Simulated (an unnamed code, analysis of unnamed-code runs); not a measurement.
# Charge state 0 of V_Na in Na2MoO4 (Fd-3m), part 2 of 2

Wanted: the geometry of V_Na at charge 0 in Na2MoO4 (Fd-3m), and the states that it brings. We take a cell of 56 host atoms with 1 Na taken out.

unnamed code; plane-wave PAW DFT, PBEsol; relaxation and single points of a defect supercell.

So far: The starting structure; Relaxation, PBEsol.

## (3) Levels and charges at this geometry

Level of this step: plane-wave PAW DFT, PBEsol; single point of a neutral defect supercell on the structure relaxed with PBEsol; PAW set soft_1 (unnamed code).

This run also reports how far each state near the gap is spread, and the spin density at the nuclei.

File q0_M1.point/input.yaml:

```yaml
crystal:
  checkpoint: "../q0_M1.relax_smeared.run"
  host: checkpoint
basis:
  ecutwfc: 420
  xc_grid: 2
hamiltonian:
  xc: pbesol
  pseudopotentials: { kind: paw, paw: { folder: soft_1 }, xc_functional: pbe }
kpoints:
  mp_grid: { grid: [1, 1, 1] }
magnetization:
  spin_polarized: true
  initial_magnetization: 1
  spin_locking: { lock_magnetization: hard }
scf:
  occupations: { method: fermi_dirac, width: 0.01 }
  max_iter: 100
output:
  forces: true
  eigenvalues: true
  charged_corrections:
    epsilon: 2.94
    static_epsilon: 6.43
    defect_position: [0.375, 0.625, 0.875]
  eigenstates: { localisation: true }
  populations: true
  efg: {}
  band_densities: [{ bands: [v1, v1] }, { bands: [c1, c1] }]
  write_density: true
  write_potential: true
  volumetric_format: npy
checkpoint:
  read: "../q0_M1.relax_smeared.run"
  write: "../q0_M1.point.run"
  compress: false
  write_wavefunctions: false
  write_every: 100000
```

Launch:

```bash
$ dft run input.yaml --threads 4 --pin off --max-ram 7536MiB --backend cpu --events-out ev --progress --plain --runs-dir out
```

Numbers of over 12 decimals in the logs are rounded to 6 here.

Log:

```text
[...]
crystal.checkpoint: the structure is that of <dir>, a `relax` run, at its step 6: its result, under pbesol at a charge of 0 e; 55 atoms read, 0 with a starting moment; crystal.structure_sha256 for this input is
Mo: output.efg is read without spin–orbit coupling, which moves field gradients at and beside such atoms by some per cent and up to a factor of two; PAW files take it under magnetization.noncollinear and magnetization.spin_orbit
[...]
Crystal: 55 atoms, lattice volume = 750.087 Å³
Basis set: ecut = 420 eV, 14771 PW (Γ), exchange–correlation on 128×128×128 points (8 copies of the dense FFT grid, shifted against one another)
Bands: 275, of which v1, the nominal top of the filled ones, is band 220 counted from 1 (219 counted from 0)
Symmetry: 1 space group operations
[...]
k-points: 1
[...]
Starting moments: Σ|m| = 1 μB on 55 of 55 sites; this step starts from the density that it was given
[...]
SCF iter   1: F=—  HF=-79294.908313 eV  |F-HF|=—  |Δ(HF+E_count)|=         —  Δρ=8.84e-7 (↑4.13e-7 ↓8.84e-7)  dr2=1.33e-8  dr2_m=1.02e-9  M=1.000 μB ∫|m|=1.246 μB  β_m=0.30  ethr=9.55e-12  ⟨swp⟩=4.0  Hψ=1362  notcnv=0
[...]
SCF iter   2: F=-79294.908313 eV  HF=-79294.908313 eV  |F-HF|=3.07e-9  |Δ(HF+E_count)|=  1.02e-10  Δρ=6.37e-7 (↑3.41e-7 ↓6.37e-7)  dr2=7.37e-9  dr2_m=3.25e-10  M=1.000 μB ∫|m|=1.246 μB  ethr=3.02e-12  ⟨swp⟩=6.0  Hψ=2323  notcnv=0
SCF 1 converged in 2 iterations: F = -79294.908313 eV  dr2 = 7.37e-9
[...]
SCF converged after 2 iterations
Magnetization: 1.0000 μB (220.0000 up, 219.0000 down)
Absolute magnetization: 1.2458 μB (∫|ρ↑−ρ↓|, with the PAW one-centre terms)
[...]
Per-site moments (μB) at R_I (Å): [(-3.939218186533324e-5, 0.981612), (-2.870358202155843e-5, 0.962712), (-3.916699840105593e-5, 0.981594), [... 52 left out ...]
Free energy (F): -79294.908313 eV
[...]
Internal energy: -79294.891383 eV  (E = F + TS)
E sigma→0 (E₀):  -79294.899848 eV
Entropy (-TS):   -0.016930 eV (-0.308 meV/atom)
Fermi energy:    3.886352 (↑ 6.076004, ↓ 3.886352) eV
[...]
--- Forces (eV/Å), atoms counted from 1 ---
  atom   1  Na    -0.00044454    -0.00004517    -0.00011738
  atom   2  Na    -0.00015714     0.00064658     0.00034891
  [... 3 atoms left out ...]
  atom   6  Na    -0.00163972     0.00175124    -0.00124264
  atom   7  Na     0.00085900    -0.00172605     0.00129311
  [... 1 atom left out ...]
  atom   9  Na     0.00151562     0.00003230     0.00104572
  [... 14 atoms left out ...]
  atom  24  O      0.00291083     0.00199860     0.00300704
  [... 4 atoms left out ...]
  atom  29  O     -0.00060167     0.00049486     0.00202973
  [... 3 atoms left out ...]
  atom  33  O      0.00045740    -0.00050663    -0.00060902
  [... 9 atoms left out ...]
  atom  43  O     -0.00225835    -0.00027686     0.00037081
  [... 5 atoms left out ...]
  atom  49  O     -0.00145575    -0.00273133    -0.00189361
  [... 3 atoms left out ...]
  atom  53  O     -0.00137293     0.00263900     0.00008334
  [... 2 atoms left out ...]
  max |Σ_I F_I| component: 1.36e-5 eV/Å
--- PAW observables at the nuclei: V_zz in 10²¹ V/m², potentials from the cell's mean, atoms counted from 1 ---
  [... 2 lines on atoms farther from the defect left out ...]
  atom   2  Na V_zz =    +1.009360   η = 0.2036   by run symmetry: allowed
            electrostatic potential = -978.671814 V   contact ρ = 5895.007520 e/Å³   contact ρ_s (e/Å³): all electrons -0.007431, valence -0.007307
  [... 6 lines on atoms farther from the defect left out ...]
  atom   6  Na V_zz =    +1.008816   η = 0.2053   by run symmetry: allowed
[...]
atom   7  Na V_zz =    +1.008187   η = 0.2030   by run symmetry: allowed
[...]
atom   9  Na V_zz =    +1.008948   η = 0.2047   by run symmetry: allowed
[...]
atom  24  O  V_zz =    -1.352844   η = 0.4643   by run symmetry: allowed
[...]
atom  29  O  V_zz =    -1.349240   η = 0.4714   by run symmetry: allowed
[...]
atom  33  O  V_zz =    -1.356544   η = 0.4603   by run symmetry: allowed
[...]
atom  43  O  V_zz =    -1.344672   η = 0.4791   by run symmetry: allowed
[...]
atom  49  O  V_zz =    -1.348894   η = 0.4718   by run symmetry: allowed
[...]
atom  53  O  V_zz =    -1.355568   η = 0.4621   by run symmetry: allowed
[...]
--- Band table (eV) ---
[...]
--- Löwdin populations: 55 sites ---
  site symbol       q [e]    m [muB]
     0     Na      8.2608    -0.0008
     1     Na      8.2564    -0.0008
  [... 3 atoms left out ...]
     5     Na      8.2565    -0.0008
     6     Na      8.2564    -0.0008
  [... 1 atom left out ...]
     8     Na      8.2565    -0.0008
  [... 14 atoms left out ...]
    23      O      6.6188     0.0491
  [... 4 atoms left out ...]
    28      O      6.6189     0.0490
  [... 3 atoms left out ...]
    32      O      6.6189     0.0494
  [... 9 atoms left out ...]
    42      O      6.6190     0.0487
  [... 5 atoms left out ...]
    48      O      6.6189     0.0488
  [... 3 atoms left out ...]
    52      O      6.6189     0.0494
  [... 2 atoms left out ...]
  spilling = 0.004707 (of n_electrons = 439.000000)
--- Band densities, each state counted as filled ---
  window                                       electrons  max residual (eV)  cut levels
  bands: [v1, v1]                    1.000000 + 1.000000             8.4e-9           1
  bands: [c1, c1]                    1.000000 + 1.000000             1.1e-5           2
```

It took 15 s on 4 threads of Arm Neoverse V1, shared host; peak memory 1.3 GiB; 57 s of CPU time.

From eigenstates.tsv, first k-point; energies on the run's zero. The participation number counts the atoms that a state is spread over, of 55; bands count from 0.

| spin | band | energy (eV) | occupation | participation | largest share on | share |
| --- | --- | --- | --- | --- | --- | --- |
| down | 214 | 3.815 | 1.00 | 21.2 | O37 | 0.11 |
| down | 215 | 3.815 | 1.00 | 21.2 | O37 | 0.11 |
| down | 216 | 3.851 | 0.97 | 16.8 | O29 | 0.09 |
| down | 217 | 3.854 | 0.96 | 24.7 | O48 | 0.05 |
| down | 218 | 3.885 | 0.54 | 24.3 | O36 | 0.07 |
| down | 219 | 3.885 | 0.53 | 24.3 | O38 | 0.07 |
| down | 220 | 8.345 | 0.00 | 17.8 | Mo16 | 0.13 |
| down | 221 | 8.345 | 0.00 | 17.8 | Mo16 | 0.13 |
| down | 222 | 8.393 | 0.00 | 17.5 | Mo21 | 0.12 |
| down | 223 | 8.393 | 0.00 | 17.5 | Mo18 | 0.13 |
| down | 224 | 8.421 | 0.00 | 15.6 | Mo16 | 0.14 |
| up | 214 | 3.756 | 1.00 | 23.6 | O44 | 0.09 |
| up | 215 | 3.756 | 1.00 | 23.6 | O36 | 0.07 |
| up | 216 | 3.763 | 1.00 | 20.3 | O49 | 0.08 |
| up | 217 | 3.801 | 1.00 | 26.2 | O46 | 0.07 |
| up | 218 | 3.801 | 1.00 | 26.2 | O37 | 0.07 |
| up | 219 | 3.821 | 1.00 | 24.7 | O27 | 0.05 |
| up | 220 | 8.335 | 0.00 | 17.8 | Mo16 | 0.12 |
| up | 221 | 8.335 | 0.00 | 17.8 | Mo16 | 0.12 |
| up | 222 | 8.382 | 0.00 | 17.3 | Mo21 | 0.12 |
| up | 223 | 8.382 | 0.00 | 17.3 | Mo18 | 0.13 |
| up | 224 | 8.405 | 0.00 | 17.8 | Mo21 | 0.09 |

Löwdin populations of the atoms near the centre, and their excess over far atoms of the same element, which can also hold differences between inequivalent host sites (the log counts sites from 0):

| atom | distance from the centre (Å) | electrons | excess |
| --- | --- | --- | --- |
| O33 | 2.51 | 6.619 | -0.071 |
| O24 | 2.51 | 6.619 | -0.071 |
| O53 | 2.51 | 6.619 | -0.071 |
| O49 | 2.51 | 6.619 | -0.071 |
| O29 | 2.51 | 6.619 | -0.071 |
| O43 | 2.51 | 6.619 | -0.071 |
| Na2 | 3.08 | 8.256 | -0.006 |
| Na6 | 3.08 | 8.256 | -0.006 |

The largest moments in the atoms' spheres: O44 0.04, O36 0.04, O38 0.04, O39 0.04, O45 0.04, O47 0.04 μB.

Isotropic hyperfine couplings from the contact spin densities (Fermi contact term with core polarisation, no dipolar part), the largest:

| atom | isotope | distance from the centre (Å) | contact spin density (e/Å³) | A (MHz) |
| --- | --- | --- | --- | --- |
| Mo20 | 95Mo | 3.85 | -0.0761 | 3.3 |
| Mo17 | 95Mo | 3.85 | -0.0761 | 3.3 |
| Mo21 | 95Mo | 3.85 | -0.0761 | 3.3 |
| Mo19 | 95Mo | 3.85 | -0.0761 | 3.3 |
| Mo18 | 95Mo | 3.85 | -0.0760 | 3.3 |
| Mo23 | 95Mo | 3.86 | -0.0759 | 3.3 |
| Mo22 | 95Mo | 5.90 | -0.0480 | 2.1 |
| Mo16 | 95Mo | 5.90 | -0.0480 | 2.1 |
| Na2 | 23Na | 3.08 | -0.00743 | -1.3 |
| Na9 | 23Na | 3.08 | -0.00743 | -1.3 |

Spin density in the ac plane at fractional y = 0.625, through the centre, with atoms of Na and O within 0.45 Å of it.

Ten even steps from '_' (-0.001 e/Å³) to '@' (0.073 e/Å³), each cell a mean:
```
__________________________________________________
__::--==::______________________..::______________
..##@@++::____________________::++%%::____________
..--==______________________..++****..____________
______________________________::..________________
__________________________________________________
____________________________________________..____
__________________......__________________::==..__
__________________--**::__________________----..__
________________::##**..________________..::..____
________________::##++____________________________
__________________....____________________________
__________________________________________________
________..____________________....________________
____..--++..________________--==::..______________
____::::::__________________::::__________________
__________________________________________________
__________________________________________________
________________::==::____________________________
________________--@@==______________________....__
______________..++**..____________________..--..__
______________..----______________________====..__
__________________________________________..::____
__________________________________________________
```
Columns run along a (9.1 Å), rows up along c (9.1 Å). Atoms in or near the plane, at fractional coordinates: Na at (0.14, 0.64), Na at (0.61, 0.11), Na at (0.88, 0.37), O at (0.39, 0.60), O at (0.88, 0.12), O at (0.10, 0.89), O at (0.62, 0.38), O at (0.13, 0.37), O at (0.65, 0.86), O at (0.36, 0.15), O at (0.87, 0.63).

Valence density in the ac plane at fractional y = 0.625, through the centre, with atoms of Na and O within 0.45 Å of it. It is the smooth field of the valence electrons, not physical close to the nuclei.

Ten steps, logarithmic in the rise over the least value, from '_' (0 e/Å³) to '@' (19 e/Å³), each cell a mean:
```
::--==--::____________________..::....______......
--++****==..________________::==++==::..________..
--**####==..______________..--**##**--..________..
::==**++--..______________..--**##**==..________..
..::----..__________________::==++++--....________
____....____________________..::::::::::........__
____::--::..______....__________......::------::..
__::**%%##--__..::====::..__________..::==****==::
..::%%@@@@==..::==****==::__________..::++####++::
__::**%%##--..::++####++::..__________::==****==::
____..--::..__..==****==::..__________..::----::..
______..______..::----::::........________......__
__..::::::..______........::------..______......__
..::==++++--..________....--++**++--..__--**##==..
..--**####==..__________..--**####==....++@@@@##::
..--**##**==::..________..--++****--....==%%%%**..
__::--++==--::....________..--==--::____..====::__
____..::::::::::::::..______......________....____
________....::--==++--..____......______..::::....
__________..::==**##++--....==**++..__..--==++==::
..__________::==####**--..::##@@%%==....==####**--
..__________..--++++==::..::##@@%%==....==**##**--
....__________..::::....__..==**==..__..::==++==::
::......______________________....______..::::::::
```
Columns run along a (9.1 Å), rows up along c (9.1 Å). Atoms in or near the plane, at fractional coordinates: Na at (0.14, 0.64), Na at (0.61, 0.11), Na at (0.88, 0.37), O at (0.39, 0.60), O at (0.88, 0.12), O at (0.10, 0.89), O at (0.62, 0.38), O at (0.13, 0.37), O at (0.65, 0.86), O at (0.36, 0.15), O at (0.87, 0.63).

Electrostatic potential energy in the ac plane at fractional y = 0.625, through the centre, with atoms of Na and O within 0.45 Å of it. With pseudopotentials it is smooth inside the atoms' cores, unlike the true potential.

Ten even steps from '0' (-43 eV) to '9' (12 eV), each cell a mean:
```
8878999999999999999999988
8423799999999997579999988
8301699999999983127999999
9534899999999983127999999
9988999999999996458889999
9999999999999999888788999
9976789999999999988887899
9830169997799999988862369
9700058962269999999941149
9830179941148999999962269
9886789973368889999998899
9999999998887889999999999
9999999999987888899988889
9964589999988842489862158
9831269999999820269830018
9831278899999842379850038
9975688889999987899985579
9999887889999999999998899
9999888865799988899999999
9999988621489853489986579
9999999621389710058962138
8999999854699710058962138
8899999999999853489996568
7899999999999988899999987
```
Columns run along a (9.1 Å; values clipped at the 3rd and 97th percentile), rows up along c (9.1 Å). Atoms in or near the plane, at fractional coordinates: Na at (0.14, 0.64), Na at (0.61, 0.11), Na at (0.88, 0.37), O at (0.39, 0.60), O at (0.88, 0.12), O at (0.10, 0.89), O at (0.62, 0.38), O at (0.13, 0.37), O at (0.65, 0.86), O at (0.36, 0.15), O at (0.87, 0.63).

From the caveats of place-levels on the PBEsol run of this state at the zone centre alone, each cut to its opening words:

- charge 0 (1 μB): its only k-point is the zone centre, where a defect's energies can be off by tenths of an eV or more
- charge 0 (1 μB): flagged: stability check not made

## (4) What came out

| Item | Value |
| --- | --- |
| charge | 0 |
| total moment | 1.00 μB, locked in the input |
| energy gained in the first finished relaxation of this state as set up | 1.46 eV, from the randomly displaced start |
| largest displacement from the ideal sites | 0.14 Å |
| atoms nearest to the centre | O 2.51, O 2.51, O 2.51, O 2.51, O 2.51, O 2.51 Å |
| states at the filling edge | filled in part |
| largest moment in an atom's sphere | 0.04 μB on O44; 5 others come within a tenth of that |

In words: At charge 0 the cell relaxes by 1.46 eV from its start (a figure that depends in part on that start) in its first finished relaxation; after the last one (PBEsol) atoms stand up to 0.14 Å from the ideal sites. place-levels (PBEsol) holds charge 0 at 1 μB, and puts (0/−1) at 0.28 eV above the valence top, with a gap of 4.45 eV. The energy fell by 1.456 eV from the randomly displaced start; against the sites as typed, Na4 ends farthest off, by 0.14 Å, once the mean shift is taken out. Under PBEsol at the zone centre alone, some levels at the filling edge are filled in part, under a smearing of 0.01 eV. What this leaves open: sampling at the zone centre alone can move energies of charged and open-shell states by tenths of an eV or more in cells of this size; PBEsol makes the gap too small and tends to spread out bound carriers.

[Logs are printed without paths, hosts, clocks, repeated set-up lines and the standing remarks that a program may print on its own settings, such as how far it seeks lower states.]

[Hosts, paths, dates, database ids (printed as entryN), source tags and the programs' standing remarks are cut or masked in the printed files.]

[A defect's name tells the site on which it was built; relaxed atoms can leave that site.]

[For some hosts the program warned that the k-mesh of the response run may be too coarse for force constants and the static dielectric constant; such warnings are not shown here.]
